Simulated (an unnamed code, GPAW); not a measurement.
## Cost against accuracy in the optics of PtI2 (model structure)

How far do the settings move the optical read-outs of PtI2 (model structure)? The structure is a model built here, which may or may not match a known phase. The cell is first relaxed with the unnamed code.

Program: GPAW 26.7.0. Level of theory: DFT, PBE, plane-wave PAW (GPAW data sets), scalar-relativistic, RPA, optical limit. Results are calculated unless marked as measured.

**1. Set-up**

The cell holds 3 atoms: 1 Pt and 2 I. Its edges and angles: a = 3.997 Å, b = 3.997 Å, c = 30.520 Å, α = 90.0°, β = 90.0°, γ = 60.0°. All Ni replaced by Pt in a single layer of NiI2. Vacuum lies along c. The height across the vacuum is the one that the program set for its solve, not the one typed.

**2. Relaxation**

Spectra hang on bond lengths, so the cell is first brought to its minimum.

This step: DFT, PBE, plane-wave PAW, default files, scalar-relativistic, relaxation (unnamed code).

The input, input.yaml:

```yaml
crystal:
  lattice:
    - [3.996561191, -2.9e-09, 0.0]
    - [1.998280598, 3.4611235177, 0.0]
    - [0.0, 0.0, 19.27233333]
  atoms:
    - { symbol: Pt, position: [0.0, 0.0, 0.5] }
    - { symbol: I, position: [0.3333333333, 0.3333333333, 0.587178] }
    - { symbol: I, position: [0.6666666667, 0.6666666667, 0.412822] }
  periodic: [true, true, false]
kpoints:
  mp_grid: { grid: [7, 7, 1] }
scf:
  occupations: { method: fermi_dirac, width: 0.05 }
hamiltonian:
  xc: pbe
output:
  forces: true
  stress: true
  write_density: true
  write_potential: true
  elf: true
  volumetric_format: npy
relax:
  f_tol: 0.02
  max_steps: 50
  cell: {}
```

The run is started by

```console
$ dft run input.yaml --threads 1 --pin off --max-ram 4096MiB --backend cpu --events-out ev --progress --plain --runs-dir out
```

Numbers of over 12 decimals in the logs are rounded to 6 here.

The log of the run:

```text
[...]
F+E_penalty+E_count = -27548.49549969 eV   max|allowed force component| = 6.518e-3 eV/Å   (the final SCF, on the basis selected at the relaxed cell)
  cell:  # Å, volume = 432.9536 Å³
    - [4.047246, -2.930069571542162e-9, 0]
    - [2.023623, 3.505018, 0]
    - [0, 0, 30.520494]
  atoms:
    - { symbol: Pt, position: [0, 0, 0.315728] }
    - { symbol: I, position: [0.333333, 0.333333, 0.366591] }
    - { symbol: I, position: [0.666667, 0.666667, 0.264864] }
[key lines of the parts left out:]
SCF converged after 8 iterations
Free energy (F): -27548.495500 eV
Fermi energy:    -4.515041 eV
P = ½ c Tr σ = 0.0390 N/m
```

Run time: 40 s. Hardware: 1 thread of Arm Neoverse V2, shared host; peak memory 0.6 GiB.

With the open boundary the program solves in a cell lengthened to 30.5 Å along the normal; volumes below are of that cell.

Step by step:

| step | energy less that of the first step (eV) | largest force component (eV/Å) | volume (Å³) |
| --- | --- | --- | --- |
| 1 | 0.0000 | 0.6446 | 422.18 |
| 2 | -0.0235 | 0.6293 | 426.79 |
| 3 | -0.0727 | 0.0589 | 428.94 |
| 4 | -0.0739 | 0.0072 | 431.00 |
| 5 | -0.0741 | 0.0066 | 432.95 |
| 6* | -0.0745 | 0.0065 | 432.95 |

Relaxation steps marked * repeat the geometry before them on a plane-wave basis chosen anew for their cell, so energy and pressure can jump there.

Forces are held to the 12 operations that the run works with; a distortion that breaks them can't arise in this run.

```
cell as run  before  after  change
      a (Å)   3.997  4.047  +1.3 %
      b (Å)   3.997  4.047  +1.3 %
```

The atoms that moved most (Å, along periodic axes as changes of fractional coordinates times the final cell, across vacuum about the mean position):

```csv
atom,dx,dy,dz,length
I3,0.000,0.000,0.128,0.128
I2,0.000,0.000,-0.128,0.128
```

Final coordinates:

```cif
data_structure
_symmetry_space_group_name_H-M 'P 1'
_symmetry_Int_Tables_number 1
_cell_length_a 4.0472
_cell_length_b 4.0472
_cell_length_c 30.5205
_cell_angle_alpha 90.000
_cell_angle_beta 90.000
_cell_angle_gamma 60.000
_cell_volume 432.95
loop_
_atom_site_label
_atom_site_type_symbol
_atom_site_fract_x
_atom_site_fract_y
_atom_site_fract_z
_atom_site_occupancy
Pt1 Pt 0.00000 0.00000 0.31573 1
I2 I 0.33333 0.33333 0.36659 1
I3 I 0.66667 0.66667 0.26486 1
```

The relaxation ends with a largest force component of 0.0065 eV/Å.

**3. Ground state**

First the ground state: is it a metal or has it a gap?

This step: DFT, PBE, plane-wave PAW (GPAW data sets), scalar-relativistic, ground state (GPAW 26.7.0).

The cell differs from the one that the last finished run ended in (c 30.520 → 19.272 Å).

The input, gs.py:

```python
from ase import Atoms
from ase.dft.bandgap import bandgap
from gpaw import GPAW, PW, FermiDirac

atoms = Atoms(['Pt', 'I', 'I'],
              cell=[[4.047245657715, -0.000000002922, 0.000000000000],
                    [2.023622831388, 3.505017553476, 0.000000000000],
                    [0.000000000000, 0.000000000000, 19.272333330000]],
              scaled_positions=[[1.000000000000, 1.000000000000, 0.500000000000],
                                [0.333333333333, 0.333333333333, 0.580549546300],
                                [0.666666666667, 0.666666666667, 0.419450453700]],
              pbc=[True, True, False])
atoms.calc = GPAW(mode=PW(450), xc='PBE', kpts={'size': (6, 6, 1), 'gamma': True},
                  occupations=FermiDirac(0.05), maxiter=150, txt='gs.txt')
print('energy (eV)', atoms.get_potential_energy())
print('Fermi level (eV)', atoms.calc.get_fermi_level())
print('valence electrons', atoms.calc.get_number_of_electrons())
print('gap (eV)', bandgap(atoms.calc, output=None)[0])
print('direct gap (eV)', bandgap(atoms.calc, direct=True, output=None)[0])
atoms.calc.write('gs.gpw')
```

The run is started by

```console
$ OMP_NUM_THREADS=1 python gs.py
```

The log of the run:

```text
__  _  _
 | _ |_)|_||  |
 |__||  | ||/\| - 26.7.0

Versions:
  Python: 3.12.14
  ASE:    3.29.0
  Numpy:  2.5.5
  Scipy:  1.18.1
  Libxc:  7.0.0

Input parameters:
  mode=PW(ecut=450.000000),
  kpts=MonkhorstPack(size=(6, 6, 1), gamma=True),
  maxiter=150,
  occupations=Occupations(name='fermi-dirac', width=0.05, fixmagmom=False),
  xc=XC(name='PBE')

Diagonalizing LCAO Hamiltonian
Converting LCAO to pw mode

       I
[...]
|          0 |       -53.509 |     2.000 |
|        ... |               |           |
|          6 |        -5.843 |     2.000 |
|          7 |        -5.843 |     2.000 |
[...]
|         18 |         3.074 |     0.000 |
|         19 |         3.282 |     0.000 |

No gap
No difference between direct/indirect transitions
vacuum-level: 3.519  # V

--- standard output ---
energy (eV) -9.051260
Fermi level (eV) -1.091827
valence electrons 30.0
gap (eV) 0.0
direct gap (eV) 0.0
[key lines of the parts left out:]
Converged in 15 steps
Free energy:      -9.066736
dipole moment: (-20.433105, -11.797059, 0.000172)  # |e|*Ang
```

This step gave:

| Item | Value |
| --- | --- |
| energy | -9.051 eV |
| Fermi energy | -1.092 eV |
| electrons | 30 |

There are states at the Fermi level within the smearing, so the occupations stay smeared and the carriers get a Drude term.

**4. Bands for the response**

At the fixed density, many empty bands are solved on the mesh of the response, since the spectrum sums over them.

This step: DFT, PBE, plane-wave PAW (GPAW data sets), scalar-relativistic, bands at fixed density (GPAW 26.7.0).

The input, nscf.py:

```python
from ase.dft.bandgap import bandgap
from gpaw import GPAW, FermiDirac

calc = GPAW('gs.gpw').fixed_density(kpts={'size': (24, 24, 1), 'gamma': True}, nbands=63, convergence={'bands': 57},
                                    occupations=FermiDirac(0.05), txt='nscf.txt')
print('gap (eV)', bandgap(calc, output=None)[0])
print('direct gap (eV)', bandgap(calc, direct=True, output=None)[0])
print('top band over the Fermi level (eV)', min(calc.get_eigenvalues(kpt=k)[56] for k in range(len(calc.get_ibz_k_points()))) - calc.get_fermi_level())
calc.write('full.gpw', mode='all')
```

The run is started by

```console
$ OMP_NUM_THREADS=1 python nscf.py
```

The log of the run:

```text
Diagonalizing LCAO Hamiltonian
Converting LCAO to pw mode
convergence criteria:
- Maximum integral of absolute [eigenst]ate change: 4e-08 eV^2 / valence electron
maximum number of iterations: 150

SCF iterations
|iter     |      energy | eigst |  dens |
|iter:   1||             | +3.51 |       |
|iter:   2||             | +2.09 |       |
|iter:   3||             | +1.11 |       |
[...]
|iter:  12||             | -6.37 |       |
|iter:  13||             | -6.95 |       |
|iter:  14||             | -7.50c|       |
SCF steps: 14
  __  _  _
 | _ |_)|_||  |
 |__||  | ||/\| - 26.7.0

Versions:
  Python: 3.12.14
  ASE:    3.29.0
  Numpy:  2.5.5
  Scipy:  1.18.1
  Libxc:  7.0.0

Input parameters:
  mode=PW(ecut=450.000000),
  convergence={'bands': 57},
  gpts=array([20, 20, 96]),
  kpts=MonkhorstPack(size=(24, 24, 1), gamma=True),
  maxiter=150,
  nbands=63,
  occupations=Occupations(name='fermi-dirac', width=0.05, fixmagmom=False),
  parallel={},
  xc=XC(name='PBE')

--- standard output ---
gap (eV) 0.0
direct gap (eV) 0.0
top band over the Fermi level (eV) 17.296767
```

**5. Dielectric function, RPA**

Local fields let the induced charge screen the field inside the cell, which as a rule lowers ε, most along directions where the density is uneven.

This step: DFT, PBE, plane-wave PAW (GPAW data sets), scalar-relativistic, RPA, optical limit (GPAW 26.7.0).

The input, df.py:

```python
from gpaw.response.df import DielectricFunction

df = DielectricFunction('full.gpw', frequencies={'type': 'nonlinear', 'domega0': 0.03, 'omega2': 8},
                        ecut=50,
                        eta=0.05,
                        nbands=57,
                        truncation='2D',
                        rate=0.03,
                        txt='df.txt')
for direction in ['x', 'z']:
    df.get_polarizability(xc='RPA', direction=direction, filename=f'df_{direction}.csv')
```

The run is started by

```console
$ OMP_NUM_THREADS=1 python df.py
```

The log of the run:

```text
Using integrator: PointIntegrator
NonLinearFrequencyDescriptor(from 0.000 to 71.584 eV, 508 points)
Nonperiodic BCs:  [False False  True]
Using integrator: PointIntegrator
NonLinearFrequencyDescriptor(from 0.000 to 71.584 eV, 508 points)
Nonperiodic BCs:  [False False  True]
Using integrator: PointIntegrator

Calculating chi0 body with:
    Ground state adapter containing:
    Number of spins: 1
    Number of kpoints: 576
    Number of irreducible kpoints: 61
    Number of completely occupied states: 14
    Number of partially occupied states: 16

[...]
Integral kind: spectral function wings

Calculating drude chi0 with:
    Number of frequency points:508
    Plasma frequency decay rate: 0.03 eV

    Ground state adapter containing:
    Number of spins: 1
    Number of kpoints: 576
    Number of irreducible kpoints: 61
    Number of completely occupied states: 14
    Number of partially occupied states: 16

Symmetries of q_c:
    Direct symmetries (Uq -> q): 12
    Indirect symmetries (TUq -> q): 0
In total 12 allowed symmetries.

61 groups of equivalent kpoints. 89.409722% reduction.

Integral kind: intraband
Plasma frequency:
[[2.21+0.j 0.  +0.j 0.  +0.j]
 [0.  +0.j 2.21+0.j 0.  -0.j]
 [0.  +0.j 0.  -0.j 0.05+0.j]]
```

The absorbance of the free sheet, E ∥ x has structure finer than the step of the table below, so its rows give means over 0.5 eV, whole bins alone (the curve runs from 0.305 to 17.3 eV). Peaks (eV: height): 0.37: 16.5, 4.98: 16.3, 7.15: 9.46, 9.09: 10.2, 10.10: 10.6, 10.95: 10.3, 14.22: 6.76.

Sum at mesh points, not converged in k. Table of absorbance of the free sheet, E ∥ x by photon energy; means over each step:

```csv
photon energy (eV),"absorbance of the free sheet, E ∥ x (%)"
1.0,0.872
1.5,1.00
2.0,4.44
2.5,5.31
3.0,3.88
3.5,5.06
4.0,1.69
4.5,9.92
5.0,15.5
5.5,8.03
6.0,5.93
6.5,6.57
7.0,8.06
7.5,7.35
8.0,6.30
8.5,5.96
9.0,8.69
9.5,8.13
10.0,9.47
10.5,8.31
11.0,9.14
11.5,7.26
12.0,6.53
12.5,6.49
13.0,5.10
13.5,4.47
14.0,5.63
14.5,5.85
15.0,4.82
15.5,4.23
16.0,3.97
16.5,4.02
17.0,4.07
```

**6. Local-field cutoff, 20 eV**

The size of the dielectric matrix is changed.

The input, df.py:

```python
from gpaw.response.df import DielectricFunction

df = DielectricFunction('full.gpw', frequencies={'type': 'nonlinear', 'domega0': 0.03, 'omega2': 8},
                        ecut=20,
                        eta=0.05,
                        nbands=57,
                        truncation='2D',
                        rate=0.03,
                        txt='df.txt')
for direction in ['z']:
    df.get_polarizability(xc='RPA', direction=direction, filename=f'df_{direction}.csv')
```

The run is started by

```console
$ OMP_NUM_THREADS=1 python df.py
```

The log of the run:

```text
Using integrator: PointIntegrator
NonLinearFrequencyDescriptor(from 0.000 to 71.584 eV, 508 points)
Nonperiodic BCs:  [False False  True]
Using integrator: PointIntegrator
NonLinearFrequencyDescriptor(from 0.000 to 71.584 eV, 508 points)
Nonperiodic BCs:  [False False  True]
Using integrator: PointIntegrator

Calculating chi0 body with:
    Ground state adapter containing:
    Number of spins: 1
    Number of kpoints: 576
    Number of irreducible kpoints: 61
    Number of completely occupied states: 14
    Number of partially occupied states: 16

[...]
Integral kind: spectral function wings

Calculating drude chi0 with:
    Number of frequency points:508
    Plasma frequency decay rate: 0.03 eV

    Ground state adapter containing:
    Number of spins: 1
    Number of kpoints: 576
    Number of irreducible kpoints: 61
    Number of completely occupied states: 14
    Number of partially occupied states: 16

Symmetries of q_c:
    Direct symmetries (Uq -> q): 12
    Indirect symmetries (TUq -> q): 0
In total 12 allowed symmetries.

61 groups of equivalent kpoints. 89.409722% reduction.

Integral kind: intraband
Plasma frequency:
[[2.21+0.j 0.  +0.j 0.  +0.j]
 [0.  +0.j 2.21+0.j 0.  -0.j]
 [0.  +0.j 0.  -0.j 0.05+0.j]]
```

The local-field cutoff is low, so local fields may not be converged.

The Im polarisability per area has structure finer than the step of the table below, so its rows give means over 0.5 eV, whole bins alone (the curve runs from 0.305 to 17.3 eV). Peaks (eV: height): base run 0.37: 0.110, 6.99: 0.226, 13.00: 0.354, 15.73: 0.530; local-field cutoff, 20 eV 0.37: 0.110, 4.75: 0.120, 6.99: 0.227, 12.75: 0.340, 15.73: 0.512.

The runs together. The Im polarisability per area by photon energy; means over each step:

```
photon energy (eV)  base run (Å)  local-field cutoff, 20 eV (Å)
               1.0       0.00229                        0.00227
               1.5       0.00276                        0.00280
               2.0        0.0143                         0.0146
               2.5        0.0213                         0.0212
               3.0       0.00959                        0.00957
               3.5        0.0112                         0.0114
               4.0       0.00570                        0.00561
               4.5        0.0491                         0.0495
               5.0        0.0772                         0.0769
               5.5        0.0724                         0.0725
               6.0        0.0978                         0.0989
               6.5         0.155                          0.159
               7.0         0.189                          0.191
               7.5         0.155                          0.156
               8.0         0.153                          0.151
               8.5         0.141                          0.138
               9.0         0.133                          0.129
               9.5         0.143                          0.138
              10.0         0.152                          0.148
              10.5         0.202                          0.192
              11.0         0.176                          0.173
              11.5         0.229                          0.228
              12.0         0.259                          0.257
              12.5         0.298                          0.294
              13.0         0.325                          0.313
              13.5         0.267                          0.250
              14.0         0.260                          0.235
              14.5         0.305                          0.297
              15.0         0.381                          0.369
              15.5         0.466                          0.450
              16.0         0.488                          0.464
              16.5         0.438                          0.413
              17.0         0.464                          0.451
```

**7. Broadening, 0.02 eV**

The broadening is typed; it stands in for lifetimes and for the finite mesh, and it sets peak heights.

The input, df.py:

```python
from gpaw.response.df import DielectricFunction

df = DielectricFunction('full.gpw', frequencies={'type': 'nonlinear', 'domega0': 0.03, 'omega2': 8},
                        ecut=50,
                        eta=0.02,
                        nbands=57,
                        truncation='2D',
                        rate=0.03,
                        txt='df.txt')
for direction in ['x']:
    df.get_polarizability(xc='RPA', direction=direction, filename=f'df_{direction}.csv')
```

The run is started by

```console
$ OMP_NUM_THREADS=1 python df.py
```

The log of the run:

```text
Using integrator: PointIntegrator
NonLinearFrequencyDescriptor(from 0.000 to 71.584 eV, 508 points)
Nonperiodic BCs:  [False False  True]
Using integrator: PointIntegrator
NonLinearFrequencyDescriptor(from 0.000 to 71.584 eV, 508 points)
Nonperiodic BCs:  [False False  True]
Using integrator: PointIntegrator

Calculating chi0 body with:
    Ground state adapter containing:
    Number of spins: 1
    Number of kpoints: 576
    Number of irreducible kpoints: 61
    Number of completely occupied states: 14
    Number of partially occupied states: 16

[...]
Integral kind: spectral function wings

Calculating drude chi0 with:
    Number of frequency points:508
    Plasma frequency decay rate: 0.03 eV

    Ground state adapter containing:
    Number of spins: 1
    Number of kpoints: 576
    Number of irreducible kpoints: 61
    Number of completely occupied states: 14
    Number of partially occupied states: 16

Symmetries of q_c:
    Direct symmetries (Uq -> q): 12
    Indirect symmetries (TUq -> q): 0
In total 12 allowed symmetries.

61 groups of equivalent kpoints. 89.409722% reduction.

Integral kind: intraband
Plasma frequency:
[[2.21+0.j 0.  +0.j 0.  +0.j]
 [0.  +0.j 2.21+0.j 0.  -0.j]
 [0.  +0.j 0.  -0.j 0.05+0.j]]
```

The absorbance of the free sheet has structure finer than the step of the table below, so its rows give means over 0.5 eV, whole bins alone (the curve runs from 0.305 to 17.3 eV). Peaks (eV: height): base run 0.37: 16.5, 4.98: 16.3, 7.15: 9.46, 9.09: 10.2, 10.10: 10.6, 10.95: 10.3, 14.22: 6.76; broadening, 0.02 eV 0.34: 20.4, 3.55: 7.90, 4.93: 17.3, 7.15: 10.1, 9.09: 11.2, 10.10: 11.1, 10.95: 10.8.

The runs together. Table of absorbance of the free sheet by photon energy; means over each step:

| photon energy (eV) | base run (%) | broadening, 0.02 eV (%) |
| --- | --- | --- |
| 1.0 | 0.872 | 0.534 |
| 1.5 | 1.00 | 0.795 |
| 2.0 | 4.44 | 4.59 |
| 2.5 | 5.31 | 5.44 |
| 3.0 | 3.88 | 3.72 |
| 3.5 | 5.06 | 5.23 |
| 4.0 | 1.69 | 1.13 |
| 4.5 | 9.92 | 10.1 |
| 5.0 | 15.5 | 16.1 |
| 5.5 | 8.03 | 7.71 |
| 6.0 | 5.93 | 5.78 |
| 6.5 | 6.57 | 6.52 |
| 7.0 | 8.06 | 8.17 |
| 7.5 | 7.35 | 7.33 |
| 8.0 | 6.30 | 6.26 |
| 8.5 | 5.96 | 5.79 |
| 9.0 | 8.69 | 8.85 |
| 9.5 | 8.13 | 8.08 |
| 10.0 | 9.47 | 9.61 |
| 10.5 | 8.31 | 8.20 |
| 11.0 | 9.14 | 9.32 |
| 11.5 | 7.26 | 7.22 |
| 12.0 | 6.53 | 6.46 |
| 12.5 | 6.49 | 6.54 |
| 13.0 | 5.10 | 5.03 |
| 13.5 | 4.47 | 4.37 |
| 14.0 | 5.63 | 5.66 |
| 14.5 | 5.85 | 5.89 |
| 15.0 | 4.82 | 4.81 |
| 15.5 | 4.23 | 4.20 |
| 16.0 | 3.97 | 3.93 |
| 16.5 | 4.02 | 4.01 |
| 17.0 | 4.07 | 4.07 |

(Part 1 of 2 ends here.)

[Machine, clock and banner lines and Python warnings are left out of the logs.]

[Logs are printed without paths, hosts, clocks, repeated set-up lines and the standing remarks that a program may print on its own settings, such as how far it seeks lower states.]

[Hosts, paths, dates, database ids (printed as entryN), source tags and the programs' standing remarks are cut or masked in the printed files.]
